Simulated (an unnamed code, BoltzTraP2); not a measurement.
# Band extrema and thermoelectric coefficients of RbHoSe2, part 2 of 4

Aim: where do the bands of RbHoSe2 have their extrema, how heavy are electrons and holes, and what Seebeck coefficient follows?

unnamed code; DFT PBEsol+U, scalar-relativistic, plane waves, PAW.

So far, gap on the ground-state mesh (eV): step 2 (a first look on a coarse mesh) 1.55.

In doubt: a part-filled 4f shell, where there is one, can sit in one of many states, so energies may not be the lowest and differences between runs may mislead; derivatives with an open 4f shell can jump between states (steps 3, 4), which bears on forces and vibrations.

## (3) Relaxing the structure

Band edges move by tens of meV for each per cent of volume, so cell and ions are relaxed before anything is read from the bands.

Contents of input.yaml:

```yaml
crystal:
  lattice:
    - [2.09345, 1.208654, 7.884]
    - [-2.09345, 1.208654, 7.884]
    - [0.0, -2.417308, 7.884]
  atoms:
    - { symbol: Rb, position: [1.0, 0.0, 0.0] }
    - { symbol: Ho, position: [0.5, 0.5, 0.5], spin: 4.4 }
    - { symbol: Se, position: [0.23239, 0.23239, 0.23239] }
    - { symbol: Se, position: [0.76761, 0.76761, 0.76761] }
kpoints:
  mp_grid: { grid: [9, 9, 9] }
hamiltonian:
  xc: pbesol
  hubbard: { sites: [{ species: Ho, l: f, u_eff: 6.0 }] }
scf:
  occupations: { method: gaussian, width: 0.02 }
output:
  forces: true
  stress: true
  eigenvalues: true
  populations: true
magnetization:
  spin_polarized: true
relax:
  adjacent_minimum: "off"
  f_tol: 0.005
  max_steps: 80
  cell: { stress_tol: 0.05 }
```

On the command line:

```console
> dft run input.yaml --threads 2 --pin off --max-ram 5120MiB --backend cpu --events-out ev --progress --plain --runs-dir out
```

Numbers of over 12 decimals in the logs are rounded to 6 here.

Output:

```text
Warning: this run starts from the given moments with a Hubbard term on the open 4f shell of Ho (site 1, from 0). Moments do not say which orbitals of that shell are filled, and this run does not search for that, so it can stay in a state far above the lowest one. Run a single point of this input first, which does where it tells open_shell_order_search, and continue from it (checkpoint.read)
[...]
Crystal: 4 atoms, lattice volume = 119.691 Å³
Basis set: ecut = 420 eV, 2289 PW (Γ), FFT grids on a1−a3, a2−a3, a3, exchange–correlation on 60×60×120 points (8 copies of the dense FFT grid, shifted against one another)
Bands: 40, of which v1, the nominal top of the filled ones, is band 31 counted from 1 (30 counted from 0)
Symmetry: 12 space group operations
[...]
k-points: 85 of 729
[...]
Starting moments: Σ|m| = 4.4 μB on 1 of 4 sites
[...]
SCF iter   1: F=—  HF=-25285.763488 eV  |F-HF|=—  |Δ(HF+E_count)|=         —  Δρ=3.03e-1 (↑7.23e-2 ↓3.03e-1)  dr2=1.91e2  dr2_m=1.68e1  M=0.306 μB ∫|m|=0.333 μB  β_m=0.30  ethr=3.10e-3  ⟨swp⟩=7.7  Hψ=27370  notcnv=0
[...]
SCF iter  42: F=-25279.331931 eV  HF=-25279.331931 eV  |F-HF|=2.62e-10  |Δ(HF+E_count)|=   2.50e-8  Δρ=3.19e-7 (↑2.24e-7 ↓3.19e-7)  dr2=1.12e-9  dr2_m=1.21e-11  M=4.000 μB ∫|m|=4.089 μB  ethr=3.08e-12  ⟨swp⟩=2.0  Hψ=22003  notcnv=0
SCF 1 converged in 42 iterations: F = -25279.331931 eV  dr2 = 1.12e-9
[...]
relax step   1: F+E_penalty+E_count = -25279.33193145 eV  Δ(F+E_penalty+E_count) = +0.000e0 eV  max|allowed force component| = 1.526e-1 eV/Å  Δτ_max = 0.0000 Å  P = -1.050 GPa  Ω = 119.691 Å³  (42 SCF iters, dr2 threshold 1.00e-7 eV, accepted)
Crystal: 4 atoms, lattice volume = 116.576 Å³
Basis set: ecut = 420 eV, 2253 PW (Γ), FFT grids on a1−a3, a2−a3, a3, exchange–correlation on 60×60×120 points (8 copies of the dense FFT grid, shifted against one another)
[...]
Starting moments: Σ|m| = 4.4 μB on 1 of 4 sites; this step starts from the density that it was given
[...]
iter 1 solved again at ethr=1.67e-5 eV; its pass at ethr=3.10e-3 eV (dr2=1.03e-2 eV) is discarded
SCF iter   1: F=—  HF=-25279.336850 eV  |F-HF|=—  |Δ(HF+E_count)|=         —  Δρ=2.15e-3 (↑1.88e-3 ↓2.15e-3)  dr2=1.03e-2  dr2_m=1.37e-3  M=4.000 μB ∫|m|=4.090 μB  β_m=0.30  ethr=1.67e-5  ⟨swp⟩=2.3  Hψ=37159  notcnv=0
[...]
spin=Collinear: Resta preconditioning applied to the charge; magnetization (m = ρ↑ − ρ↓) channel mixes plain (no charge-response kernel on spin).
SCF iter   2: F=—  HF=-25279.334730 eV  |F-HF|=—  |Δ(HF+E_count)|=   2.12e-3  Δρ=1.50e-3 (↑1.29e-3 ↓1.50e-3)  dr2=4.60e-3  dr2_m=7.35e-4  M=4.000 μB ∫|m|=4.088 μB  β_m=0.61  ethr=1.66e-5  ⟨swp⟩=2.0  Hψ=7935  notcnv=0
[...]
SCF iter   7: F=-25279.333437 eV  HF=-25279.333437 eV  |F-HF|=1.82e-7  |Δ(HF+E_count)|=   1.19e-6  Δρ=5.93e-6 (↑5.11e-6 ↓5.93e-6)  dr2=1.82e-7  dr2_m=3.86e-9  M=4.000 μB ∫|m|=4.084 μB  ethr=6.45e-10  ⟨swp⟩=7.0  Hψ=32579  notcnv=0
SCF 2 converged in 7 iterations: F = -25279.333437 eV  dr2 = 1.82e-7
relax step   2: F+E_penalty+E_count = -25279.33343743 eV  Δ(F+E_penalty+E_count) = -1.506e-3 eV  max|allowed force component| = 2.427e-1 eV/Å  Δτ_max = 0.0350 Å  P = +0.666 GPa  Ω = 116.576 Å³  energy of the carried Pulay correction = +2.539e-4 eV  (7 SCF iters, dr2 threshold 4.00e-7 eV, accepted)
Crystal: 4 atoms, lattice volume = 117.127 Å³
Basis set: ecut = 420 eV, 2259 PW (Γ), FFT grids on a1−a3, a2−a3, a3, exchange–correlation on 60×60×120 points (8 copies of the dense FFT grid, shifted against one another)
[...]
SCF iter   6: F=-25279.341492 eV  HF=-25279.341492 eV  |F-HF|=9.91e-8  |Δ(HF+E_count)|=   1.33e-8  Δρ=4.87e-6 (↑4.87e-6 ↓4.87e-6)  dr2=1.22e-7  dr2_m=1.56e-9  M=4.000 μB ∫|m|=4.088 μB  ethr=6.45e-10  ⟨swp⟩=6.8  Hψ=33359  notcnv=0
SCF 3 converged in 6 iterations: F = -25279.341492 eV  dr2 = 1.22e-7
relax step   3: F+E_penalty+E_count = -25279.34149229 eV  Δ(F+E_penalty+E_count) = -8.055e-3 eV  max|allowed force component| = 1.407e-2 eV/Å  Δτ_max = 0.0300 Å  P = +0.012 GPa  Ω = 117.127 Å³  energy of the carried Pulay correction = +2.084e-4 eV  (6 SCF iters, dr2 threshold 4.00e-7 eV, accepted)
[...]
relax step   4: F+E_penalty+E_count = -25279.34152448 eV  Δ(F+E_penalty+E_count) = -3.219e-5 eV  max|allowed force component| = 1.945e-4 eV/Å  Δτ_max = 0.0023 Å  P = +0.005 GPa  Ω = 117.220 Å³  energy of the carried Pulay correction = +2.009e-4 eV  (6 SCF iters, dr2 threshold 1.24e-8 eV, accepted)
[...]
SCF iter   1: F=—  HF=-25279.341333 eV  |F-HF|=—  |Δ(HF+E_count)|=         —  Δρ=6.99e-6 (↑6.99e-6 ↓6.46e-6)  dr2=1.57e-8  dr2_m=2.25e-8  M=4.000 μB ∫|m|=4.088 μB  β_m=0.30  ethr=1.32e-7  ⟨swp⟩=4.0  Hψ=49591  notcnv=0
eigensolver tolerance schedule: the retry pair's looser diagonalisation over-reported the residual by 5211.13 of it (diagonalisation noise at 0.29 of the residual, at the tolerance the schedule requests for it); recorded, not acted on — ethr = c·dr2/N_el stays at c = 1.0e-1
[...]
SCF iter   2: F=—  HF=-25279.341333 eV  |F-HF|=—  |Δ(HF+E_count)|=   1.34e-7  Δρ=4.81e-6 (↑4.81e-6 ↓4.73e-6)  dr2=1.00e-8  dr2_m=1.10e-8  M=4.000 μB ∫|m|=4.088 μB  β_m=0.51  ethr=2.53e-11  ⟨swp⟩=4.0  Hψ=19091  notcnv=0
[...]
SCF iter  11: F=-25279.341333 eV  HF=-25279.341333 eV  |F-HF|=0.00e0  |Δ(HF+E_count)|=   1.16e-9  Δρ=3.38e-8 (↑2.66e-8 ↓3.38e-8)  dr2=6.38e-12  dr2_m=9.36e-14  M=4.000 μB ∫|m|=4.088 μB  ethr=1.00e-12  ⟨swp⟩=5.0  Hψ=26865  notcnv=0
SCF 5 converged in 11 iterations: F = -25279.341333 eV  dr2 = 6.38e-12
relax step   5: F+E_penalty+E_count = -25279.34133278 eV  Δ(F+E_penalty+E_count) = +1.917e-4 eV  max|allowed force component| = 1.636e-4 eV/Å  Δτ_max = 0.0000 Å  P = +0.004 GPa  Ω = 117.220 Å³  stress off target by 9.48e-3 GPa  SCF on the basis re-selected at this cell (its energy is not comparable with the rows above)  (11 SCF iters)
basis re-selected at this cell: Δ(F+E_penalty+E_count) = +1.917e-4 eV, ΔP = -0.001 GPa vs the last step (what re-selecting the basis moved, of the pressure what is left beyond the Pulay correction that the steps carried, after the strain that the cell walked since its last selection, with what the two solves' SCF thresholds leave and, on support functions, any second-order correction that the steps lacked; it is no m [...]
SCF converged after 11 iterations
Magnetization: 4.0000 μB (33.0000 up, 29.0000 down)
Absolute magnetization: 4.0786 μB (∫|ρ↑−ρ↓|, with the PAW one-centre terms)
[...]
Per-site moments (μB) at R_I (Å): [(-0.000943066, 1.394423), (3.996388, 1.175575), (-0.014064, 1.175575), (-0.014064, 1.175575)]
Free energy (F): -25279.341333 eV
[...]
Internal energy: -25279.341333 eV  (E = F + TS)
E sigma→0 (E₀):  -25279.341333 eV
Fermi energy:    8.561886 eV
[...]
--- Forces (eV/Å), atoms counted from 1 ---
  atom   1  Rb    -0.00000000     0.00000000     0.00000000
  atom   2  Ho     0.00000000     0.00000000    -0.00000000
  atom   3  Se     0.00000000     0.00000000    -0.00016365
  atom   4  Se    -0.00000000    -0.00000000     0.00016365
  max |Σ_I F_I| component: 5.78e-19 eV/Å
--- Stress (GPa, compression-positive) ---
        0.001436       0.000000       0.000000
        0.000000       0.001436      -0.000000
        0.000000      -0.000000       0.009478
  P = ⅓ Tr σ = 0.0041 GPa (0.041 kbar)
--- Band table (eV; the first three rows and the last of 170) ---
  k-point 0 ↑: bands = [... 27 lower, 4.3974, 5.9484, 5.9484, 7.4034, 7.7561, 7.7561, 10.3948, 10.6171, ... 5 higher]
  k-point 1 ↑: bands = [... 27 lower, 4.5446, 5.8034, 5.9931, 7.0852, 7.4206, 7.5653, 10.4859, 10.6511, ... 5 higher]
  k-point 2 ↑: bands = [... 27 lower, 4.8534, 5.5246, 6.0942, 6.0993, 7.2008, 7.3089, 10.2011, 11.1745, ... 5 higher]
  k-point 84 ↓: bands = [... 27 lower, 7.1589, 7.4787, 9.4239, 9.4432, 9.4514, 9.4576, 10.7005, 11.2571, ... 5 higher]
Occupation matrices written to <dir>
--- Relaxed structure (4 steps of the walk, 4 accepted, 1 SCFs on fresh bases) ---
  F+E_penalty+E_count = -25279.34133278 eV   max|allowed force component| = 1.636e-4 eV/Å   (the final SCF, on the basis selected at the relaxed cell)
  cell:  # Å, volume = 117.2197 Å³
    - [2.077305, 1.199332, 7.841685]
    - [-2.077305, 1.199332, 7.841685]
    - [0, -2.398665, 7.841685]
  atoms:
    - { symbol: Rb, position: [1.0, 0.0, -5.551115123125783e-17] }
    - { symbol: Ho, position: [0.5, 0.5, 0.5] }
    - { symbol: Se, position: [0.232082, 0.232082, 0.232082] }
    - { symbol: Se, position: [0.767918, 0.767918, 0.767918] }
--- Löwdin populations: 4 sites ---
  site symbol       q [e]    m [muB]
     0     Rb      8.2177    -0.0002
     1     Ho     20.6674     3.9948
     2     Se     16.4737    -0.0119
     3     Se     16.4737    -0.0119
  spilling = 0.002702 (of n_electrons = 62.000000)
```

Run time: 73 s. Hardware: 2 threads of AMD EPYC 9R45, shared host; peak memory 1.2 GiB.

The steps of the relaxation:

| step | energy less that of the first step (eV) | largest force component (eV/Å) | pressure (GPa) | volume (Å³) |
| --- | --- | --- | --- | --- |
| 1 | 0.0000 | 0.1526 | -1.05 | 119.69 |
| 2 | -0.0015 | 0.2427 | 0.67 | 116.58 |
| 3 | -0.0096 | 0.0141 | 0.01 | 117.13 |
| 4 | -0.0096 | 0.0002 | 0.00 | 117.22 |
| 5* | -0.0094 | 0.0002 | 0.00 | 117.22 |

Relaxation steps marked * repeat the geometry before them on a plane-wave basis chosen anew for their cell, so energy and pressure can jump there.

Forces are held to the 12 operations that the run works with; a distortion that breaks them can't arise in this run.

| conventional cell, symmetrised | before | after | change |
| --- | --- | --- | --- |
| a (Å) | 4.187 | 4.155 | -0.8 % |
| b (Å) | 4.187 | 4.155 | -0.8 % |
| c (Å) | 23.652 | 23.525 | -0.5 % |
| volume (Å³/atom) | 29.92 | 29.30 | -2.1 % |

Final coordinates:

```xyz
4
Lattice="2.0773 1.1993 7.8417 -2.0773 1.1993 7.8417 0.0000 -2.3987 7.8417" Properties=species:S:1:pos:R:3 pbc="T T T"
Rb    2.0773    1.1993    7.8417
Ho    0.0000    0.0000   11.7625
Se    0.0000    0.0000    5.4597
Se    0.0000    0.0000   18.0653
```

Numbers from this step:

- free energy: -25279.3413 eV
- site moments: -9.43e-4, 3.996, -0.01406, -0.01406 μB
- pressure: 0.004117 GPa
- energy per atom: -6319.8353 eV
- volume per atom: 29.30 Å³
- gap by spin: 1.676, 1.646 eV
- CBM k: 0.1111, 0.4444, -0.2222
- gap on the ground-state mesh: 1.612 eV
- direct gap on the ground-state mesh: 1.671 eV

The relaxation ends with a largest force component of 1.6e-4 eV/Å and a pressure of 0.00 GPa.

## (4) Tighter thresholds

The runs that follow take small differences, which need a base closer to rest than an ordinary relaxation gives.

input.yaml, the sections that differ from step 3:

```yaml
crystal:
  lattice:
    - [2.0773047533, 1.1993324585, 7.8416846561]
    - [-2.0773047533, 1.1993324585, 7.8416846561]
    - [0.0, -2.3986649171, 7.8416846561]
  atoms:
    - { symbol: Rb, position: [1.0, 0.0, 0.0] }
    - { symbol: Ho, position: [0.5, 0.5, 0.5], spin: 4.4 }
    - { symbol: Se, position: [0.232082124, 0.232082124, 0.232082124] }
    - { symbol: Se, position: [0.767917876, 0.767917876, 0.767917876] }
relax:
  adjacent_minimum: "off"
  f_tol: 0.001
  max_steps: 60
  cell: { stress_tol: 0.01 }
# kpoints, hamiltonian, scf, output, magnetization: as in step 3
```

Output:

```text
[...]
Crystal: 4 atoms, lattice volume = 117.220 Å³
Basis set: ecut = 420 eV, 2259 PW (Γ), FFT grids on a1−a3, a2−a3, a3, exchange–correlation on 60×60×120 points (8 copies of the dense FFT grid, shifted against one another)
Bands: 40, of which v1, the nominal top of the filled ones, is band 31 counted from 1 (30 counted from 0)
[...]
- { symbol: Ho, position: [0.5, 0.5, 0.5] }
    - { symbol: Se, position: [0.232082, 0.232082, 0.232082] }
    - { symbol: Se, position: [0.767918, 0.767918, 0.767917876] }
--- Löwdin populations: 4 sites ---
  site symbol       q [e]    m [muB]
     0     Rb      8.2177    -0.0002
     1     Ho     20.6674     3.9948
     2     Se     16.4737    -0.0119
     3     Se     16.4737    -0.0119
  spilling = 0.002702 (of n_electrons = 62.000000)
[key lines of the parts left out:]
SCF converged after 11 iterations
Magnetization: 4.0000 μB (33.0000 up, 29.0000 down)
Free energy (F): -25279.341333 eV
Fermi energy:    8.561887 eV
P = ⅓ Tr σ = 0.0041 GPa (0.041 kbar)
```

The job ended after 46 s (2 threads; peak memory 1.2 GiB).

Little changed from the start: no atom moved by 0.005 Å and no cell edge by 0.1 %.

Numbers from this step:

| Quantity | Value |
| --- | --- |
| pressure | 0.004116 GPa |

## (5) Band mesh and path

Transport needs the bands over the whole zone. They are solved at fixed density on 18×18×18 points, with empty bands.

input.yaml, the sections that differ from step 4:

```yaml
kpoints:
  mp_grid: { grid: [9, 9, 9] }
  band_path:
    path:
      - [[0.0, 0.0, 0.0], [0.5, 0.5, 0.5], [0.81773892, 0.18226108, 0.5]]
      - [[0.5, -0.18226108, 0.18226108], [0.5, 0.0, 0.0], [0.0, 0.0, 0.0], [0.34113054, -0.34113054, 0.0]]
      - [[0.65886946, 0.0, 0.34113054], [0.5, 0.0, 0.5], [0.0, 0.0, 0.0]]
    npoints: 8
scf:
  occupations: { method: gaussian, width: 0.01 }
  n_extra_bands: 10
output:
  eigenvalues: true
  populations: true
  boltztrap: { nscf_kmesh: [18, 18, 18] }
checkpoint:
  read: start.run
  write: ck
  compress: false
  write_wavefunctions: false
  write_every: 100000
# crystal, hamiltonian, magnetization: as in step 4
# relax: removed
```

Output:

```text
Warning: checkpoint.read: basis.xc_grid differs: saved 2, current 1 (points along each axis for each point of the dense box; where the key is left out runs that use forces, runs that use the stress, dielectric runs by a finite field, finite-displacement phonons, runs of phonons.displacement_patterns under a GGA or a meta-GGA, phonons by method: dfpt, dielectric runs by the response, runs on support functions, runs on [...]
[...]
Crystal: 4 atoms, lattice volume = 117.220 Å³
Basis set: ecut = 420 eV, 2259 PW (Γ), FFT grids on a1−a3, a2−a3, a3
Bands: 41, of which v1, the nominal top of the filled ones, is band 31 counted from 1 (30 counted from 0)
Symmetry: 12 space group operations
[...]
k-points: 85 of 729
[...]
SCF iter   2: F=-25279.341341 eV  HF=-25279.341341 eV  |F-HF|=6.08e-10  |Δ(HF+E_count)|=   1.77e-9  Δρ=3.42e-7 (↑3.42e-7 ↓2.95e-7)  dr2=4.25e-10  dr2_m=2.65e-12  M=4.000 μB ∫|m|=4.088 μB  ethr=3.59e-12  ⟨swp⟩=7.9  Hψ=35913  notcnv=0
SCF 1 converged in 2 iterations: F = -25279.341341 eV  dr2 = 4.25e-10
[...]
Symmetry: 6 space group operations
k-points: 125 of 729
[...]
SCF iter   7: F=-25279.363119 eV  HF=-25279.363119 eV  |F-HF|=8.87e-9  |Δ(HF+E_count)|=  2.91e-11  Δρ=1.37e-6 (↑1.37e-6 ↓1.12e-6)  dr2=4.91e-9  dr2_m=2.78e-10  M=4.000 μB ∫|m|=4.070 μB  ethr=8.03e-12  ⟨swp⟩=2.0  Hψ=39230  notcnv=0
SCF 2 converged in 7 iterations: F = -25279.363119 eV  dr2 = 4.91e-9
[...]
SCF iter   2: F=-25279.363119 eV  HF=-25279.363119 eV  |F-HF|=7.93e-10  |Δ(HF+E_count)|=   1.94e-9  Δρ=7.66e-7 (↑7.66e-7 ↓5.85e-7)  dr2=8.32e-10  dr2_m=1.47e-10  M=4.000 μB ∫|m|=4.070 μB  ethr=7.92e-12  ⟨swp⟩=5.4  Hψ=29842  notcnv=0
SCF 3 converged in 2 iterations: F = -25279.363119 eV  dr2 = 8.32e-10
Symmetry: 2 space group operations
k-points: 365 of 729
[...]
SCF iter   2: F=-25279.363119 eV  HF=-25279.363119 eV  |F-HF|=2.56e-9  |Δ(HF+E_count)|=   2.01e-9  Δρ=4.19e-7 (↑3.49e-7 ↓4.19e-7)  dr2=2.72e-9  dr2_m=4.73e-12  M=4.000 μB ∫|m|=4.070 μB  ethr=1.34e-12  ⟨swp⟩=2.0  Hψ=115025  notcnv=0
SCF 4 converged in 2 iterations: F = -25279.363119 eV  dr2 = 2.72e-9
[...]
SCF iter   3: F=-25279.363119 eV  HF=-25279.363119 eV  |F-HF|=3.40e-9  |Δ(HF+E_count)|=   3.62e-6  Δρ=6.39e-7 (↑4.78e-7 ↓6.39e-7)  dr2=2.60e-9  dr2_m=1.14e-11  M=4.000 μB ∫|m|=4.070 μB  ethr=1.43e-10  ⟨swp⟩=2.0  Hψ=24484  notcnv=0
an SCF along what the orbitals of the run's state read of its open shells (or to have them read: on a GPU, or by another smearing), with 6 of the crystal's symmetry operations given up (125 k-points in place of 85), reached no lower state that the run goes on to. This is no proof of a minimum
Symmetry: 4 space group operations
k-points: 205 of 729
[...]
SCF iter   3: F=-25279.341334 eV  HF=-25279.341334 eV  |F-HF|=4.47e-9  |Δ(HF+E_count)|=   1.13e-7  Δρ=2.70e-6 (↑1.97e-6 ↓2.70e-6)  dr2=2.52e-8  dr2_m=8.85e-10  M=4.000 μB ∫|m|=4.088 μB  ethr=1.61e-10  ⟨swp⟩=2.3  Hψ=55221  notcnv=0
SCF 5 converged in 3 iterations: F = -25279.341334 eV  dr2 = 2.52e-8
an SCF from an earlier converged SCF that another search, or another magnetic order, replaced, along what its orbitals showed of its open shells (or to have them read), with 8 of the crystal's symmetry operations given up (205 k-points in place of 85), reached no lower state that the run goes on to. This is no proof of a minimum
NSCF: frozen V_eff on 59 k-points
[...]
SCF converged after 2 iterations
Stability not told: the SCF's own minimisation came to no verdict on its close; the lowest value that the minimisation read is 2.2e-3 (residual 4.5e-5): no lower mode is shown, and none is ruled out
Magnetization: 4.0000 μB (33.0000 up, 29.0000 down)
Absolute magnetization: 4.0619 μB (∫|ρ↑−ρ↓|, with the PAW one-centre terms)
[...]
Per-site moments (μB) at R_I (Å): [(-0.0006302, 1.394423), (3.986675, 1.175575), (-0.011593, 1.175575), (-0.011593, 1.175575)]
Free energy (F): -25279.363119 eV
[...]
Internal energy: -25279.363119 eV  (E = F + TS)
E sigma→0 (E₀):  -25279.363119 eV
Fermi energy:    8.553003 eV
[...]
--- Band table (eV; the first three rows and the last of 250) ---
  k-point 0 ↑: bands = [... 27 lower, 4.3957, 5.9504, 5.9504, 7.3978, 7.7489, 7.7489, 10.3933, 10.6379, ... 6 higher]
  k-point 1 ↑: bands = [... 27 lower, 4.5429, 5.8047, 5.9951, 7.0804, 7.4156, 7.5593, 10.5025, 10.6531, ... 6 higher]
  k-point 2 ↑: bands = [... 27 lower, 4.8514, 5.5248, 6.0960, 6.0978, 7.1968, 7.3051, 10.2156, 11.1769, ... 6 higher]
  k-point 124 ↓: bands = [... 27 lower, 7.0918, 7.3915, 9.4254, 9.4829, 9.5126, 9.5953, 10.7229, 11.2782, ... 6 higher]
Occupation matrices written to <dir>
--- Löwdin populations: 4 sites ---
  site symbol       q [e]    m [muB]
     0     Rb      8.2176     0.0000
     1     Ho     20.6733     3.9834
     2     Se     16.4715    -0.0062
     3     Se     16.4715    -0.0062
  spilling = 0.002680 (of n_electrons = 62.000000)
```

Elapsed: 4.8 min, on 2 threads; peak memory 3.8 GiB.

Numbers from this step:

* free energy: -25279.3631 eV
* absolute magnetization: 4.062 μB
* site moments: -6.30e-4, 3.987, -0.01159, -0.01159 μB
* energy per atom: -6319.8408 eV
* gap by spin: 1.692, 1.743 eV
* gap on the ground-state mesh: 1.608 eV
* direct gap on the ground-state mesh: 1.756 eV

Electronic bands along the path, in eV, zero at the Fermi level of the run; # counts the bands kept:

| point | up #4 | up #5 | up #6 | up #7 | down #5 | down #7 | down #8 | down #9 |
| --- | --- | --- | --- | --- | --- | --- | --- | --- |
| Γ | -1.16 | -0.80 | -0.80 | 1.84 | -0.94 | 0.96 | 1.00 | 1.00 |
| halfway | -1.63 | -0.86 | -0.86 | 2.11 | -0.99 | 0.90 | 0.99 | 0.99 |
| T | -2.11 | -0.93 | -0.93 | 2.13 | -1.05 | 0.87 | 0.99 | 0.99 |
| halfway | -2.32 | -1.77 | -1.38 | 1.97 | -1.76 | 0.85 | 0.87 | 0.89 |
| H2 | -2.27 | -2.26 | -2.22 | 2.26 | -2.21 | 0.81 | 0.85 | 0.85 |
| jump to H0 | -2.27 | -2.26 | -2.22 | 2.26 | -2.21 | 0.81 | 0.85 | 0.85 |
| halfway | -2.51 | -2.22 | -2.03 | 2.02 | -2.17 | 0.81 | 0.85 | 0.86 |
| L | -2.35 | -2.16 | -1.76 | 1.28 | -2.16 | 0.80 | 0.85 | 0.90 |
| halfway | -2.43 | -1.44 | -1.31 | 1.59 | -1.47 | 0.85 | 0.88 | 0.92 |
| Γ | -1.16 | -0.80 | -0.80 | 1.84 | -0.94 | 0.96 | 1.00 | 1.00 |
| halfway | -2.40 | -1.91 | -1.41 | 2.23 | -1.89 | 0.84 | 0.87 | 0.88 |
| S0 | -2.28 | -2.28 | -2.19 | 2.28 | -2.24 | 0.81 | 0.85 | 0.85 |
| jump to S2 | -2.28 | -2.28 | -2.19 | 2.28 | -2.24 | 0.81 | 0.85 | 0.85 |
| halfway | -2.40 | -2.22 | -1.88 | 1.48 | -2.17 | 0.81 | 0.85 | 0.86 |
| F | -2.47 | -1.70 | -1.63 | 0.86 | -1.72 | 0.81 | 0.85 | 0.91 |
| halfway | -2.40 | -1.49 | -1.48 | 1.58 | -1.55 | 0.85 | 0.88 | 0.92 |
| Γ | -1.16 | -0.80 | -0.80 | 1.84 | -0.94 | 0.96 | 1.00 | 1.00 |

No band crosses the Fermi level on this path.

(Part 2 of 4 ends here.)

[Launcher and loader lines and one remark on files are left out of these logs.]

[Logs are printed without paths, hosts, clocks, repeated set-up lines and the standing remarks that a program may print on its own settings, such as how far it seeks lower states.]

[Hosts, paths, dates, database ids (printed as entryN), source tags and the programs' standing remarks are cut or masked in the printed files.]
